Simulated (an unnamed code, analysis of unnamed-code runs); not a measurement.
# AlN (P6_3mc): Al_N, q = 0, part 2 of 2

One charge state (0) of a antisite in AlN (P6_3mc), run in a cell of 72 host atoms with 1 N taken out and 1 Al put in.

unnamed code; plane-wave PAW DFT, PBE; relaxation and single points of a defect supercell.

So far: The starting structure; Relaxation, PBE.

## 3. Single point on the relaxed structure

Level of this step: plane-wave PAW DFT, PBE; single point of a neutral defect supercell on the structure relaxed with PBE; PAW set soft_1 (unnamed code).

The relaxed structure is kept and the sampling changed to a 2×2×2 shifted mesh. This run also reports how far each state near the gap is spread, and the spin density at the nuclei.

The sampling is now a 2×2×2 shifted mesh.

Contents of q0_M2.point/input.yaml:

```yaml
crystal:
  checkpoint: "../q0_M2.relax_smeared.run"
  host: checkpoint
basis:
  ecutwfc: 420
  xc_grid: 2
hamiltonian:
  xc: pbe
  pseudopotentials: { kind: paw, paw: { folder: soft_1 } }
kpoints:
  mp_grid: { grid: [2, 2, 2], shift: [0.5, 0.5, 0.5] }
magnetization:
  spin_polarized: true
  initial_magnetization: 2
  spin_locking: { lock_magnetization: hard }
scf:
  occupations: { method: fermi_dirac, width: 0.01 }
  max_iter: 60
output:
  forces: true
  eigenvalues: true
  charged_corrections:
    epsilon: [4.49, 4.49, 4.72]
    static_epsilon: [8.15, 8.15, 9.65]
    defect_position: [0.555556, 0.444444, 0.440382]
  eigenstates: { localisation: true }
  populations: true
  efg: {}
  band_densities: [{ bands: [v1, v1] }, { bands: [c1, c1] }]
  write_density: true
  write_potential: true
  volumetric_format: npy
  elf: true
checkpoint:
  read: "../q0_M2.relax_smeared.run"
  write: "../q0_M2.point.run"
  compress: false
  write_wavefunctions: false
  write_every: 100000
```

On the command line:

```bash
> dft run input.yaml --threads 4 --pin off --max-ram 7536MiB --backend cpu --events-out ev --progress --plain --runs-dir out
```

Numbers of over 12 decimals in the logs are rounded to 6 here.

The program printed:

```text
[...]
Warning: the atoms were moved onto the symmetric positions of the space group found under crystal.symmetry.tolerance 1.0e-5 (fractional; [...]
Warning: checkpoint.read: the run can stay near the saved state's solution: 19 site(s) moved relative to the saved geometry (max |Δs| = 3.746e-6 fractional); [...]
crystal.checkpoint: the structure is that of <dir>, a `relax` run, at its step 9: its result, under pbe at a charge of 0 e; 72 atoms read, 0 with a starting moment; crystal.structure_sha256 for this input is
[...]
Crystal: 72 atoms, lattice volume = 766.132 Å³
Basis set: ecut = 420 eV, 14913 PW (Γ), exchange–correlation on 128×128×144 points (8 copies of the dense FFT grid, shifted against one another)
Bands: 216, of which v1, the nominal top of the filled ones, is band 143 counted from 1 (142 counted from 0)
Symmetry: 2 space group operations
[...]
k-points: 3 of 8 (time reversal used)
[...]
Starting moments: Σ|m| = 2 μB on 72 of 72 sites; this step starts from the density that it was given
[...]
iter 1 solved again at ethr=3.56e-5 eV; its pass at ethr=3.10e-3 eV (dr2=1.02e-1 eV) is discarded
[...]
SCF iter   8: F=-33415.612209 eV  HF=-33415.612209 eV  |F-HF|=1.05e-9  |Δ(HF+E_count)|=   4.24e-9  Δρ=6.76e-7 (↑6.76e-7 ↓6.58e-7)  dr2=1.26e-8  dr2_m=4.96e-10  M=2.000 μB ∫|m|=2.100 μB  ethr=3.50e-11  ⟨swp⟩=12.8  Hψ=7515  notcnv=0
SCF 1 converged in 8 iterations: F = -33415.612209 eV  dr2 = 1.26e-8
[...]
SCF converged after 8 iterations
[...]
Magnetization: 2.0000 μB (144.0000 up, 142.0000 down)
Absolute magnetization: 2.1069 μB (∫|ρ↑−ρ↓|, with the PAW one-centre terms)
[...]
Per-site moments (μB) at R_I (Å): [(-0.000273866, 0.780141), (-0.000285255, 0.784942), (0.050799, 0.769549), [... 69 left out ...]
Free energy (F): -33415.612209 eV
[...]
Internal energy: -33415.612209 eV  (E = F + TS)
E sigma→0 (E₀):  -33415.612209 eV
Fermi energy:    9.774197 (↑ 10.533339, ↓ 9.774197) eV
[...]
--- Forces (eV/Å), atoms counted from 1 ---
  atom   1  Al     0.00036616     0.00925641     0.10529775
  atom   2  Al     0.01614573     0.00949497     0.04253895
  atom   3  N      0.05264583     0.06189186    -0.06941902
  [... 22 atoms left out ...]
  atom  26  Al    -0.00678986    -0.08920809     0.07744734
  atom  27  N     -0.04541933     0.07211077    -0.07309457
  [... 5 atoms left out ...]
  atom  33  Al     0.00110936    -0.00064049     0.06835130
  atom  34  Al    -0.07393837     0.04268834     0.08012950
  atom  35  Al     0.00034196    -0.00019743    -0.16084113
  [... 1 atom left out ...]
  atom  37  Al     0.00084309    -0.00048676     0.05718881
  [... 20 atoms left out ...]
  atom  58  Al     0.07386154     0.05048424     0.07744734
  atom  59  N     -0.08515943     0.00327891    -0.07309457
  [... 7 atoms left out ...]
  atom  67  N     -0.02727701    -0.07653856    -0.06941902
  [... 5 atoms left out ...]
  max |Σ_I F_I| component: 9.17e-5 eV/Å
--- PAW observables at the nuclei: V_zz in 10²¹ V/m², potentials from the cell's mean, atoms counted from 1 ---
  [... 4 lines on atoms farther from the defect left out ...]
  atom   3  N  V_zz =    -0.900708   η = 0.9315   by run symmetry: allowed
            electrostatic potential = -516.454707 V   contact ρ = 1414.937293 e/Å³   contact ρ_s (e/Å³): all electrons +0.404727, valence +0.458050
  [... 44 lines on atoms farther from the defect left out ...]
  atom  26  Al V_zz =    +1.652212   η = 0.1933   by run symmetry: allowed
[...]
atom  27  N  V_zz =    +0.835795   η = 0.9941   by run symmetry: allowed
[...]
atom  33  Al V_zz =    +0.983665   η = 0.0080   by run symmetry: allowed
[...]
atom  34  Al V_zz =    +1.666922   η = 0.1824   by run symmetry: allowed
[...]
atom  35  Al V_zz =    -7.108208   η = 0.0049   by run symmetry: allowed
[...]
atom  37  Al V_zz =    +2.646862   η = 0.0043   by run symmetry: allowed
[...]
atom  58  Al V_zz =    +1.652212   η = 0.1933   by run symmetry: allowed
[...]
atom  59  N  V_zz =    +0.835795   η = 0.9941   by run symmetry: allowed
[...]
atom  67  N  V_zz =    -0.900708   η = 0.9315   by run symmetry: allowed
[...]
--- Band table (eV; the first three rows and the last of 6) ---
[...]
[... further k-points left out ...]
--- Löwdin populations: 72 sites ---
  site symbol       q [e]    m [muB]
     0     Al      1.9134    -0.0009
     1     Al      1.9099     0.0000
     2      N      5.9963     0.0643
  [... 22 atoms left out ...]
    25     Al      2.1314     0.1846
    26      N      5.9958     0.0644
  [... 5 atoms left out ...]
    32     Al      2.1375    -0.0258
    33     Al      2.1314     0.1844
    34     Al      3.3435     0.8851
  [... 1 atom left out ...]
    36     Al      1.9270    -0.0097
  [... 20 atoms left out ...]
    57     Al      2.1314     0.1846
    58      N      5.9958     0.0644
  [... 7 atoms left out ...]
    66      N      5.9963     0.0643
  [... 5 atoms left out ...]
  spilling = 0.007902 (of n_electrons = 286.000000)
--- Band densities, each state counted as filled ---
  window                                       electrons  max residual (eV)  cut levels
  bands: [v1, v1]                    1.000000 + 1.000000             1.6e-4           0
  bands: [c1, c1]                    1.000000 + 1.000000             1.6e-4           0
```

Elapsed: 87 s, on 4 threads of Arm Neoverse V1, shared host; peak memory 3.3 GiB; 5.7 min of CPU time.

Reading the cycles: dr2 is the Hartree energy of the density residual (eV), the measure of convergence; HF is the Harris–Foulkes estimate of the energy, which meets the free energy F at convergence.

Under PBE at a 2×2×2 shifted mesh the largest force component on this structure is 0.16 eV/Å, so it isn't at rest in these settings.

States next to the filling edge at the first k-point, on the run's own zero (eigenstates.tsv). The participation number counts the atoms that a state is spread over, of 72; bands count from 0.

```tsv
spin	band	energy (eV)	occupation	participation	largest share on	share
down	136	6.601	1.00	34.4	N60	0.06
down	137	6.618	1.00	34.0	N39	0.08
down	138	6.686	1.00	31.2	N36	0.09
down	139	6.753	1.00	41.9	N51	0.04
down	140	6.970	1.00	13.2	Al35	0.23
down	141	9.553	1.00	7.8	Al35	0.30
down	142	9.992	0.00	7.2	Al35	0.30
down	143	10.190	0.00	7.2	Al35	0.30
down	144	11.976	0.00	43.4	Al34	0.05
down	145	12.154	0.00	62.4	Al35	0.03
down	146	12.283	0.00	49.2	Al58	0.06
up	138	6.631	1.00	41.7	N44	0.05
up	139	6.679	1.00	29.5	N36	0.11
up	140	6.746	1.00	41.4	N51	0.05
up	141	8.983	1.00	6.9	Al35	0.31
up	142	9.201	1.00	6.9	Al35	0.31
up	143	9.357	1.00	7.7	Al35	0.31
up	144	11.946	0.00	43.7	Al26	0.05
up	145	12.063	0.00	54.5	Al35	0.05
up	146	12.236	0.00	48.3	Al58	0.07
up	147	12.324	0.00	56.1	Al34	0.05
up	148	12.414	0.00	54.4	Al26	0.06
```

Under PBE at the first k-point of a 2×2×2 shifted mesh, the highest filled state is spin down, spread over 8 of 72 atoms, and the lowest empty one, 0.44 eV above it, is spin down, spread over 7 of 72 atoms.

Löwdin populations of the atoms near the centre, and their excess over far atoms of the same element, which can also hold differences between inequivalent host sites (the log counts sites from 0):

```tsv
atom	distance from the centre (Å)	electrons	excess
Al35	0.29	3.344	1.420
Al26	2.20	2.131	0.208
Al58	2.20	2.131	0.208
Al34	2.20	2.131	0.208
Al33	2.60	2.137	0.214
Al37	3.01	1.927	0.004
N27	3.16	5.996	-0.021
N59	3.16	5.996	-0.021
```

The largest moments in the atoms' spheres: Al35 0.26, N67 0.05, N3 0.05, N27 0.05, N59 0.05, N43 0.05 μB.

Isotropic hyperfine couplings from the contact spin densities (Fermi contact term with core polarisation, no dipolar part), the largest:

```tsv
atom	isotope	distance from the centre (Å)	contact spin density (e/Å³)	A (MHz)
Al34	27Al	2.20	1.44	124.3
Al26	27Al	2.20	1.44	124.1
Al58	27Al	2.20	1.44	124.1
Al10	27Al	4.82	0.250	21.6
Al42	27Al	4.82	0.250	21.6
Al18	27Al	4.82	0.235	20.3
Al33	27Al	2.60	-0.184	-15.9
N27	14N	3.16	0.420	10.1
N59	14N	3.16	0.420	10.1
N11	14N	3.17	0.420	10.1
```

Spin density in the ac plane at fractional y = 0.444, through the centre, with atoms of Al and N within 0.45 Å of it.

Ten even steps from '_' (-0.02 e/Å³) to '@' (0.11 e/Å³), each cell a mean:
```
....................................................
....................................................
....................................................
....................................................
....................................................
....................................................
....................................................
....................................................
............................__......................
......................::....____..::::..............
..................::--==--..__..::==--::............
............::....::++##**--__..++##**--....::......
::::::::----##==..::**@@@@==..::##@@%%==..::##==----
::::::::==--%%++..::++@@%%--..::**@@##--..--@@++==--
........::..::::..::==**++::....==**++::....--::..::
....................::----..__..::----::............
..........................______....................
..........................________..................
....................................................
....................................................
....................................................
....................................................
....................................................
....................................................
```
Columns run along a (9.4 Å), rows up along c (10.0 Å). Atoms in or near the plane, at fractional coordinates: Al at (0.23, 0.25), N at (0.22, 0.44), Al at (0.21, 0.75), N at (0.21, 0.94), Al at (0.56, 0.18), Al at (0.56, 0.41), Al at (0.56, 0.74), N at (0.56, 0.94), Al at (0.89, 0.25), N at (0.89, 0.44), Al at (0.89, 0.75), N at (0.89, 0.94).

ELF in the ac plane at fractional y = 0.444, through the centre, with atoms of Al and N within 0.45 Å of it. It is the smooth field of the valence electrons, not physical close to the nuclei.

Ten even steps from '0' (0.03) to '9' (0.97), each cell a mean:
```
62488458741587358732687468
51377237741586248622685258
31268887520368887411478787
10137885200136875200147875
12211221122212321122211221
55540001466530001566520102
77762002677750003677740005
67763002566641003566641015
45531001233322222234321012
23210001112223433221110001
11123443212566666541134432
41267777534887668863477777
62488458735884127863586368
51377337634751213753475258
31258888512551213641378887
10026887311578778631158874
12111221111379998511112211
55541000232246875223310103
77762001565420001456630005
67663003677640102677641015
45531002456640002566531012
23210000133322222233210001
11123432111124553211123332
41267777521367777511467777
```
Columns run along a (9.4 Å), rows up along c (10.0 Å). Atoms in or near the plane, at fractional coordinates: Al at (0.23, 0.25), N at (0.22, 0.44), Al at (0.21, 0.75), N at (0.21, 0.94), Al at (0.56, 0.18), Al at (0.56, 0.41), Al at (0.56, 0.74), N at (0.56, 0.94), Al at (0.89, 0.25), N at (0.89, 0.44), Al at (0.89, 0.75), N at (0.89, 0.94).

Valence density in the ac plane at fractional y = 0.444, through the centre, with atoms of Al and N within 0.45 Å of it. It is the smooth field of the valence electrons, not physical close to the nuclei.

Values in e/Å³, 13 rows by 16 columns, each cell a mean:
```
0.3 0.3 1.4 3.2 2.0 0.4 0.2 0.7 2.7 2.9 0.8 0.2 0.3 1.7 3.3 1.6
0.2 0.1 0.6 1.6 0.9 0.2 0.1 0.3 1.1 1.2 0.4 0.1 0.2 0.8 1.7 0.7
0.2 0.2 0.2 0.2 0.2 0.2 0.2 0.2 0.2 0.2 0.2 0.2 0.2 0.2 0.2 0.2
0.4 0.4 0.2 0.1 0.2 0.4 0.4 0.3 0.1 0.1 0.3 0.4 0.4 0.2 0.1 0.2
0.3 0.3 0.2 0.1 0.1 0.2 0.2 0.2 0.1 0.1 0.2 0.2 0.2 0.1 0.1 0.2
0.1 0.1 0.2 0.2 0.2 0.1 0.1 0.2 0.2 0.2 0.2 0.1 0.1 0.2 0.2 0.2
0.3 0.2 0.9 2.1 1.3 0.3 0.2 0.3 0.3 0.2 0.3 0.2 0.3 1.2 2.1 1.0
0.2 0.2 1.1 2.8 1.7 0.3 0.2 0.2 0.1 0.1 0.2 0.2 0.3 1.5 2.9 1.3
0.1 0.1 0.3 0.5 0.4 0.1 0.1 0.2 0.3 0.3 0.2 0.1 0.1 0.3 0.6 0.3
0.3 0.3 0.2 0.1 0.1 0.2 0.2 0.2 0.3 0.3 0.2 0.2 0.2 0.1 0.1 0.2
0.4 0.4 0.3 0.1 0.2 0.4 0.4 0.3 0.1 0.1 0.3 0.4 0.4 0.2 0.1 0.2
0.2 0.2 0.1 0.1 0.1 0.2 0.2 0.2 0.2 0.2 0.2 0.2 0.2 0.1 0.1 0.1
0.2 0.2 0.4 0.7 0.5 0.2 0.1 0.3 0.7 0.7 0.3 0.1 0.2 0.4 0.7 0.4
```
Columns run along a (9.4 Å), rows up along c (10.0 Å). Atoms in or near the plane, at fractional coordinates: Al at (0.23, 0.25), N at (0.22, 0.44), Al at (0.21, 0.75), N at (0.21, 0.94), Al at (0.56, 0.18), Al at (0.56, 0.41), Al at (0.56, 0.74), N at (0.56, 0.94), Al at (0.89, 0.25), N at (0.89, 0.44), Al at (0.89, 0.75), N at (0.89, 0.94).

From the caveats of place-levels on the PBE run of this state at a 2×2×2 shifted mesh, each cut to its opening words:

- charge 0 (2 μB): the far atoms show a dipole or second moment of the defect's charge, for which the correction takes or leaves out 0.067 eV: further moments aren't read, and [...]
- charge 0 (2 μB): its displacements don't fall off away from the defect: farther atoms stand 0.049 Å off the host's places

## 4. Summary of results

| Property | Result |
| --- | --- |
| charge | 0 |
| total moment | 2.00 μB, locked in the input |
| energy gained in the first finished relaxation of this state as set up | 10.75 eV, from the randomly displaced start |
| largest displacement from the ideal sites | 0.68 Å |
| neighbours of Al35 | Al 2.31, Al 2.32, Al 2.32, Al 2.32, N 3.08, N 3.08, N 3.08 Å |
| move of Al35 off its site | 0.29 Å |
| highest filled state at the first k-point | spin down, spread over 8 of 72 atoms |
| lowest empty state at the first k-point | 0.44 eV above it, spin down, spread over 7 of 72 atoms |

**Reading.** At charge 0 the cell relaxes by 10.75 eV from its start (a figure that depends in part on that start) in its first finished relaxation; after the last one (PBE) atoms stand up to 0.68 Å from the ideal sites; at the first k-point the highest filled state is spread over 8 of 72 atoms and the lowest empty one lies 0.44 eV above it. place-levels (PBE) holds charge 0 at 2 μB (lowest) and 0 μB (0.37 eV over the lowest), and puts (0/−1) at 3.17 eV above the valence top, with a gap of 4.02 eV. The energy fell by 10.747 eV from the randomly displaced start; against the sites as typed, Al33 ends farthest off, by 0.68 Å, once the mean shift is taken out. Limits: PBE makes the gap too small and tends to spread out bound carriers; force components of up to 0.16 eV/Å remain in a run at the final settings.

[Logs are printed without paths, hosts, clocks, repeated set-up lines and the standing remarks that a program may print on its own settings, such as how far it seeks lower states.]

[Hosts, paths, dates, database ids (printed as entryN), source tags and the programs' standing remarks are cut or masked in the printed files.]

[A defect's name tells the site on which it was built; relaxed atoms can leave that site.]

[For some hosts the program warned that the k-mesh of the response run may be too coarse for force constants and the static dielectric constant; such warnings are not shown here.]
